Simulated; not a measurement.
## Charge state +2 of Rh_Zn in ZnO (P6_3mc)

Aim: the structure, spin and electronic states of Rh_Zn in ZnO (P6_3mc) with charge +2. The model is a cell of 72 host atoms with 1 Zn taken out and 1 Rh put in.

Main program and level: unnamed code; plane-wave PAW DFT, r2SCAN; relaxation and single points of a defect supercell at fixed charge in a uniform background.

## 1. Set-up

The cell holds 72 atoms: 35 Zn, 36 O and 1 Rh. Cell: a = 9.705 Å, b = 9.705 Å, c = 10.424 Å, α = 90.0°, β = 90.0°, γ = 120.0°. It derives from ZnO (space group P6_3mc). Nearest the centre at fractional (0.444, 0.556, 0.500): Rh38 at 0.00 Å, O11 at 1.97 Å, O43 at 1.97 Å, O35 at 1.97 Å, O40 at 1.98 Å, Zn13 at 3.21 Å, Zn9 at 3.21 Å, Zn41 at 3.21 Å. The cell carries charge +2.

The host's dielectric constants go in as inputs: (5.30, 5.30, 5.34) for the electrons alone, (10.11, 10.11, 10.97) with the ions, computed on the host (DFPT, PBEsol, on the r2SCAN cell), and a cell off the functional's own equilibrium shifts the ionic part.

The cell's shortest repeat is 9.7 Å.

The total moment is held at 5 μB.

## 2. Relaxing the atoms, r2SCAN

Each atom starts 0.05 Å or so off its site in a random direction: a symmetric start keeps its symmetry, and would miss off-centre moves and Jahn–Teller distortions. Forces are taken at one point at (¼, ¼, ¼). The cell holds 2 electrons fewer than the neutral one, with a uniform background that keeps it neutral on the whole. The moment is locked at 5 μB to get this spin state; other moments, where tried, are runs of their own.

The input, qp2_M5.relax/input.yaml:

```yaml
crystal:
  lattice:
    - [9.70468608, 0.0, 0.0]
    - [-4.85234304, 8.40450468, 0.0]
    - [0.0, 0.0, 10.4244165]
  atoms:
    - { symbol: Zn, position: [0.22222222, 0.11111111, 0.25020876] }
    - { symbol: Zn, position: [0.11111111, 0.22222222, 0.00020876] }
    - { symbol: O, position: [0.22222222, 0.11111111, 0.43994624] }
    - { symbol: O, position: [0.11111111, 0.22222222, 0.18994624] }
    - { symbol: Zn, position: [0.22222222, 0.11111111, 0.75020876] }
    - { symbol: Zn, position: [0.11111111, 0.22222222, 0.50020876] }
    - { symbol: O, position: [0.22222222, 0.11111111, 0.93994624] }
    - { symbol: O, position: [0.11111111, 0.22222222, 0.68994624] }
    - { symbol: Zn, position: [0.22222222, 0.44444444, 0.25020876] }
    - { symbol: Zn, position: [0.11111111, 0.55555556, 0.00020876] }
    - { symbol: O, position: [0.22222222, 0.44444444, 0.43994624] }
    - { symbol: O, position: [0.11111111, 0.55555556, 0.18994624] }
    - { symbol: Zn, position: [0.22222222, 0.44444444, 0.75020876] }
    - { symbol: Zn, position: [0.11111111, 0.55555556, 0.50020876] }
    - { symbol: O, position: [0.22222222, 0.44444444, 0.93994624] }
    - { symbol: O, position: [0.11111111, 0.55555556, 0.68994624] }
    - { symbol: Zn, position: [0.22222222, 0.77777778, 0.25020876] }
    - { symbol: Zn, position: [0.11111111, 0.88888889, 0.00020876] }
    - { symbol: O, position: [0.22222222, 0.77777778, 0.43994624] }
    - { symbol: O, position: [0.11111111, 0.88888889, 0.18994624] }
    - { symbol: Zn, position: [0.22222222, 0.77777778, 0.75020876] }
    - { symbol: Zn, position: [0.11111111, 0.88888889, 0.50020876] }
    - { symbol: O, position: [0.22222222, 0.77777778, 0.93994624] }
    - { symbol: O, position: [0.11111111, 0.88888889, 0.68994624] }
    - { symbol: Zn, position: [0.55555556, 0.11111111, 0.25020876] }
    - { symbol: Zn, position: [0.44444444, 0.22222222, 0.00020876] }
    - { symbol: O, position: [0.55555556, 0.11111111, 0.43994624] }
    - { symbol: O, position: [0.44444444, 0.22222222, 0.18994624] }
    - { symbol: Zn, position: [0.55555556, 0.11111111, 0.75020876] }
    - { symbol: Zn, position: [0.44444444, 0.22222222, 0.50020876] }
    - { symbol: O, position: [0.55555556, 0.11111111, 0.93994624] }
    - { symbol: O, position: [0.44444444, 0.22222222, 0.68994624] }
    - { symbol: Zn, position: [0.55555556, 0.44444444, 0.25020876] }
    - { symbol: Zn, position: [0.44444444, 0.55555556, 0.00020876] }
    - { symbol: O, position: [0.55555556, 0.44444444, 0.43994624] }
    - { symbol: O, position: [0.44444444, 0.55555556, 0.18994624] }
    - { symbol: Zn, position: [0.55555556, 0.44444444, 0.75020876] }
    - { symbol: Rh, position: [0.44444444, 0.55555556, 0.50020876], spin: 5.0 }
    - { symbol: O, position: [0.55555556, 0.44444444, 0.93994624] }
    - { symbol: O, position: [0.44444444, 0.55555556, 0.68994624] }
    - { symbol: Zn, position: [0.55555556, 0.77777778, 0.25020876] }
    - { symbol: Zn, position: [0.44444444, 0.88888889, 0.00020876] }
    - { symbol: O, position: [0.55555556, 0.77777778, 0.43994624] }
    - { symbol: O, position: [0.44444444, 0.88888889, 0.18994624] }
    - { symbol: Zn, position: [0.55555556, 0.77777778, 0.75020876] }
    - { symbol: Zn, position: [0.44444444, 0.88888889, 0.50020876] }
    - { symbol: O, position: [0.55555556, 0.77777778, 0.93994624] }
    - { symbol: O, position: [0.44444444, 0.88888889, 0.68994624] }
    - { symbol: Zn, position: [0.88888889, 0.11111111, 0.25020876] }
    - { symbol: Zn, position: [0.77777778, 0.22222222, 0.00020876] }
    - { symbol: O, position: [0.88888889, 0.11111111, 0.43994624] }
    - { symbol: O, position: [0.77777778, 0.22222222, 0.18994624] }
    - { symbol: Zn, position: [0.88888889, 0.11111111, 0.75020876] }
    - { symbol: Zn, position: [0.77777778, 0.22222222, 0.50020876] }
    - { symbol: O, position: [0.88888889, 0.11111111, 0.93994624] }
    - { symbol: O, position: [0.77777778, 0.22222222, 0.68994624] }
    - { symbol: Zn, position: [0.88888889, 0.44444444, 0.25020876] }
    - { symbol: Zn, position: [0.77777778, 0.55555556, 0.00020876] }
    - { symbol: O, position: [0.88888889, 0.44444444, 0.43994624] }
    - { symbol: O, position: [0.77777778, 0.55555556, 0.18994624] }
    - { symbol: Zn, position: [0.88888889, 0.44444444, 0.75020876] }
    - { symbol: Zn, position: [0.77777778, 0.55555556, 0.50020876] }
    - { symbol: O, position: [0.88888889, 0.44444444, 0.93994624] }
    - { symbol: O, position: [0.77777778, 0.55555556, 0.68994624] }
    - { symbol: Zn, position: [0.88888889, 0.77777778, 0.25020876] }
    - { symbol: Zn, position: [0.77777778, 0.88888889, 0.00020876] }
    - { symbol: O, position: [0.88888889, 0.77777778, 0.43994624] }
    - { symbol: O, position: [0.77777778, 0.88888889, 0.18994624] }
    - { symbol: Zn, position: [0.88888889, 0.77777778, 0.75020876] }
    - { symbol: Zn, position: [0.77777778, 0.88888889, 0.50020876] }
    - { symbol: O, position: [0.88888889, 0.77777778, 0.93994624] }
    - { symbol: O, position: [0.77777778, 0.88888889, 0.68994624] }
  host:
    repeats: [3, 3, 2]
    atoms:
      - { symbol: Zn, position: [0.66666667, 0.33333333, 0.50041751] }
      - { symbol: Zn, position: [0.33333333, 0.66666667, 0.00041751] }
      - { symbol: O, position: [0.66666667, 0.33333333, 0.87989249] }
      - { symbol: O, position: [0.33333333, 0.66666667, 0.37989249] }
total_charge: 2
basis:
  ecutwfc: 500
  xc_grid: 2
hamiltonian:
  xc: r2scan
  pseudopotentials: { kind: paw, paw: { folder: soft_1 } }
kpoints:
  mp_grid: { grid: [1, 1, 1], shift: [0.25, 0.25, 0.25] }
magnetization:
  spin_polarized: true
  initial_magnetization: 5
  spin_locking: { lock_magnetization: hard }
scf:
  occupations: { method: fixed }
  max_iter: 100
output:
  forces: true
  charged_corrections:
    epsilon: [5.3, 5.3, 5.34]
    static_epsilon: [10.11, 10.11, 10.97]
    defect_position: [0.444444, 0.555556, 0.500209]
relax:
  f_tol: 0.02
  max_steps: 80
  random_displacement: { amplitude: 0.05, seed: 9511 }
checkpoint:
  write: "../qp2_M5.relax.run"
  compress: false
  write_wavefunctions: true
  write_every: 100000
```

Launch:

```bash
dft run input.yaml --threads 32 --pin off --max-ram 56524MiB --backend cuda --events-out ev --progress --plain --runs-dir out --max-vram 78GiB
```

Log:

```text
Warning: This run holds its total moment fixed (magnetization.spin_locking.lock_magnetization: hard) and mixes its density by anderson or broyden (scf.mixing.algorithm, typed or taken by auto). Slabs  [...]
Engine: dft, aarch64-unknown-linux-gnu
[...]
Pseudopotential: Zn, paw, valence charge 12, recommended cutoff 500 eV (meta_gga), soft_1/Zn.paw
Pseudopotential: O, paw, valence charge 6, recommended cutoff 500 eV (meta_gga), soft_1/O.paw
Pseudopotential: Rh, paw, valence charge 17, recommended cutoff 500 eV (meta_gga), soft_1/Rh.paw
Functional definition: r2SCAN
[...]
Crystal: 72 atoms, lattice volume = 850.248 Å³
Basis set: ecut = 500 eV, 21561 PW (Γ), exchange–correlation on 144×144×160 points (8 copies of the dense FFT grid, shifted against one another)
Bands: 400, of which v1, the nominal top of the filled ones, is band 326 counted from 1 (325 counted from 0)
[...]
Functional: x = r2scan, c = r2scan; τ floored in thin density (d = 2e-4 eV/Å³)
SCF iter   1: F=—  HF=-143358.566730 eV  |F-HF|=—  |Δ(HF+E_count)|=         —  Δρ=9.47e-2 (↑9.47e-2 ↓7.09e-2)  dr2=2.55e2  dr2_τ=1.73e0  dr2_m=6.52e0  M=5.000 μB ∫|m|=5.408 μB  β_m=1.20  ethr=3.10e-3  [...]
[...]
spin=Collinear: Resta preconditioning applied to the charge; magnetization (m = ρ↑ − ρ↓) channel mixes plain (no charge-response kernel on spin).
SCF iter   2: F=—  HF=-143321.389818 eV  |F-HF|=—  |Δ(HF+E_count)|=    3.72e1  Δρ=4.31e-2 (↑4.31e-2 ↓4.12e-2)  dr2=3.29e1  dr2_τ=9.75e-1  dr2_m=3.04e0  M=5.000 μB ∫|m|=5.288 μB  β_m=1.20  ethr=3.10e-3 [...]
[...]
SCF 1 converged in 16 iterations: F = -143317.161540 eV  dr2 = 9.54e-6
[...]
SCF 4 converged in 9 iterations: F = -143318.656733 eV  dr2 = 1.85e-6
[...]
SCF 7 converged in 10 iterations: F = -143318.657952 eV  dr2 = 1.98e-8
[...]
SCF 8 converged in 2 iterations: F = -143318.657952 eV  dr2 = 1.17e-8
[...]
```

Elapsed: 14 s, on 1 × NVIDIA GB200 with 32 threads of Arm Neoverse V2, shared host; peak memory 2.4 GiB.

The steps of the relaxation:

```
step  energy less that of the first step (eV)  largest force component (eV/Å)
   1                                   0.0000                          2.0828
   2                                  -0.9300                          0.7792
   3                                  -1.4838                          0.2725
   4                                  -1.4952                          0.0654
   5                                  -1.4961                          0.0319
   6                                  -1.4957                          0.0283
   7                                  -1.4964                          0.0117
```

Relaxation step 6 was tried and not accepted.

The atoms that moved most (Å, from the sites as typed, ahead of the random displacement, the mean shift of all atoms taken out):

```
atom      dx      dy      dz  length
Zn37   0.070  -0.040   0.064   0.103
Zn13  -0.060  -0.039   0.064   0.096
Zn45   0.003   0.071   0.064   0.095
 Zn9  -0.020  -0.015  -0.090   0.093
Zn33   0.028  -0.015  -0.087   0.093
Zn41   0.001   0.024  -0.089   0.092
Zn14  -0.067   0.032   0.016   0.076
Zn46  -0.060   0.044   0.015   0.076
```

The largest force component ends at 0.0117 eV/Å, within the tolerance of 0.02 eV/Å. The energy fell by 1.50 eV, counted from the randomly displaced start.

Neighbours of Rh38 at the end:

```
atom  distance (Å)
 O11         1.999
 O43         2.000
 O40         2.003
 O35         2.004
 O36         3.194
Zn30         3.293
Zn13         3.294
Zn45         3.295
Zn62         3.295
Zn41         3.299
Zn37         3.299
 Zn9         3.299
Zn70         3.300
Zn33         3.301
 Zn6         3.302
Zn14         3.303
```

## 3. Single point

The relaxed structure is kept and the sampling changed to a 2×2×2 shifted mesh. This run also reports how far each state near the gap is spread, and the spin density at the nuclei.

The sampling is now a 2×2×2 shifted mesh.

The input, qp2_M5.point/input.yaml:

```yaml
crystal:
  checkpoint: "../qp2_M5.relax.run"
  host: checkpoint
total_charge: 2
basis:
  ecutwfc: 500
  xc_grid: 2
hamiltonian:
  xc: r2scan
  pseudopotentials: { kind: paw, paw: { folder: soft_1 } }
kpoints:
  mp_grid: { grid: [2, 2, 2], shift: [0.5, 0.5, 0.5] }
magnetization:
  spin_polarized: true
  initial_magnetization: 5
  spin_locking: { lock_magnetization: hard }
scf:
  occupations: { method: fermi_dirac, width: 0.01 }
  max_iter: 100
output:
  forces: true
  eigenvalues: true
  charged_corrections:
    epsilon: [5.3, 5.3, 5.34]
    static_epsilon: [10.11, 10.11, 10.97]
    defect_position: [0.444444, 0.555556, 0.500209]
  eigenstates: { localisation: true }
  populations: true
  efg: {}
checkpoint:
  read: "../qp2_M5.relax.run"
  write: "../qp2_M5.point.run"
  compress: false
  write_wavefunctions: false
  write_every: 100000
```

Log:

```text
[...]
crystal.checkpoint: the structure is that of <dir>, a `relax` run, at its step 7: its result, under r2scan at a charge of 2 e; 72 atoms read, 1 with a starting moment; crystal.structure_sha256 for thi [...]
Rh: output.efg is read without spin–orbit coupling, which moves field gradients at and beside such atoms by some per cent and up to a factor of two; PAW files take it under magnetization.noncollinear  [...]
[...]
Crystal: 72 atoms, lattice volume = 850.248 Å³
Basis set: ecut = 500 eV, 21561 PW (Γ), exchange–correlation on 144×144×160 points (8 copies of the dense FFT grid, shifted against one another)
Bands: 400, of which v1, the nominal top of the filled ones, is band 326 counted from 1 (325 counted from 0)
[...]
k-points: 4 of 8 (time reversal used)
[...]
SCF 1 converged in 11 iterations: F = -143318.152614 eV  dr2 = 4.62e-8
[...]
SCF converged after 11 iterations
[...]
--- Löwdin populations: 72 sites ---
[...]
spilling = 0.008847 (of n_electrons = 651.000000)
[...]
```

Elapsed: 9 s, on 1 × NVIDIA GB200 with 32 threads; peak memory 2.9 GiB; 2.1 min of CPU time.

Under r2SCAN at a 2×2×2 shifted mesh the largest force component on this structure is 0.05 eV/Å.

States next to the filling edge at the first k-point, on the run's own zero (eigenstates.tsv). The participation number counts the atoms that a state is spread over, of 72; bands count from 0.

```
spin  band  energy (eV)  occupation  participation  largest share on  share
down   317        6.625        1.00           47.3                O4   0.05
down   318        6.699        1.00           46.4               O23   0.04
down   319        6.717        1.00           49.1               O52   0.04
down   320        6.740        1.00           48.3               O39   0.05
down   321        6.847        1.00           54.4               O24   0.03
down   322        6.951        1.00           45.5               O55   0.04
down   323        7.198        0.00            3.6              Rh38   0.51
down   324        7.261        0.00            3.6              Rh38   0.50
down   325        8.476        0.00            3.0              Rh38   0.55
down   326        8.553        0.00            2.9              Rh38   0.55
down   327        8.611        0.00            2.8              Rh38   0.56
  up   322        6.696        1.00           41.6              Rh38   0.09
  up   323        6.716        1.00           49.7               O20   0.04
  up   324        6.738        1.00           54.1              Rh38   0.04
  up   325        6.764        1.00           48.4              Rh38   0.06
  up   326        6.871        1.00           58.8               O20   0.03
  up   327        6.962        1.00           51.6               O55   0.04
  up   328        9.704        0.00           70.5              Rh38   0.02
  up   329       10.545        0.00           56.9              Rh38   0.03
  up   330       10.617        0.00           58.7               O19   0.03
  up   331       10.869        0.00           69.5               O36   0.02
  up   332       11.475        0.00           56.3                O4   0.03
```

Under r2SCAN at the first k-point of a 2×2×2 shifted mesh, the highest filled state is spin up, spread over 52 of 72 atoms, and the lowest empty one, 0.24 eV above it, is spin down, spread over 4 of 72 atoms.

The largest moments in the atoms' spheres: Rh38 2.27, O40 0.39, O11 0.38, O43 0.38, O35 0.38, O27 0.02 μB.

Contact couplings A = (2/3) μ0 ge μB gN μN ρs / (2S h), for each element's most abundant magnetic isotope:

```
atom  isotope  distance from the centre (Å)  contact spin density (e/Å³)  A (MHz)
Rh38    103Rh                          0.01                        -11.4     47.9
 O40      17O                          2.02                         1.17    -21.1
 O11      17O                          1.99                         1.14    -20.5
 O43      17O                          2.00                         1.14    -20.5
 O35      17O                          2.00                         1.13    -20.4
Zn45     67Zn                          3.31                       -0.201     -1.7
Zn13     67Zn                          3.30                       -0.200     -1.7
 Zn9     67Zn                          3.29                       -0.199     -1.6
Zn41     67Zn                          3.29                       -0.198     -1.6
Zn37     67Zn                          3.31                       -0.195     -1.6
```

From the caveats of place-levels on the r2SCAN run of this state at a 2×2×2 shifted mesh, each cut to its opening words:

- charge +2 (5 μB): it parts from the run that its charge is read beside by 2 carriers, of which the mean alone is read, by its potential at epsilon [5.3, 5.3, 5.34], taken for [...]
- charge +2 (5 μB): its displacements don't fall off away from the defect: farther atoms stand 0.016 Å off the host's places
- charge +2 (5 μB): flagged: stability check not made

## 4. Summary of results

```yaml
charge: +2
total_moment: 5.00 μB, locked in the input
energy_over_the_lowest_state_of_this_charge_uncorrected: 0.73 eV
energy_gained_in_the_first_finished_relaxation_of_this_state_as_set_up: 1.50 eV, from the randomly displaced start
largest_displacement_from_the_ideal_sites: 0.10 Å
neighbours_of_rh38: O 2.00, O 2.00, O 2.00, O 2.00, O 3.19, Zn 3.29, Zn 3.29, Zn 3.29, Zn 3.30, Zn 3.30, Zn 3.30, Zn 3.30, Zn 3.30, Zn 3.30 Å
move_of_rh38_off_its_site: 0.01 Å
highest_filled_state_at_the_first_k_point: spin up, spread over 52 of 72 atoms
lowest_empty_state_at_the_first_k_point: 0.24 eV above it, spin down, spread over 4 of 72 atoms
largest_moment_in_an_atom_s_sphere: 2.27 μB on Rh38
```

What this shows: At charge +2 the cell relaxes by 1.50 eV from its start (a figure that depends in part on that start) in its first finished relaxation; after the last one (r2SCAN) atoms stand up to 0.10 Å from the ideal sites; at the first k-point the highest filled state is spread over 52 of 72 atoms and the lowest empty one lies 0.24 eV above it. place-levels (r2SCAN) holds charge +2 at 1 μB (lowest), 3 μB (0.56 eV over the lowest) and 5 μB (0.72 eV over the lowest), and puts (+2/+1) at 0.15 eV above the valence top, with a gap of 1.23 eV. Another run of this charge, with another spin or start, lies 0.73 eV lower under r2SCAN at a 2×2×2 shifted mesh, so this is not the ground state. The energy fell by 1.496 eV from the randomly displaced start; against the sites as typed, Zn37 ends farthest off, by 0.10 Å, once the mean shift is taken out. What this leaves open: r2SCAN makes the gap too small and tends to spread out bound carriers; spin–orbit coupling, which can matter with heavy atoms, is left out.

[Logs are printed without paths, hosts, clocks, repeated set-up lines and the standing remarks that a program may print on its own settings, such as how far it seeks lower states.]

[Hosts, paths, dates, database ids (printed as entryN), source tags and the programs' standing remarks are cut or masked in the printed files.]

[A defect's name tells the site on which it was built; relaxed atoms can leave that site.]

[For some hosts the program warned that the k-mesh of the response run may be too coarse for force constants and the static dielectric constant; such warnings are not shown here.]
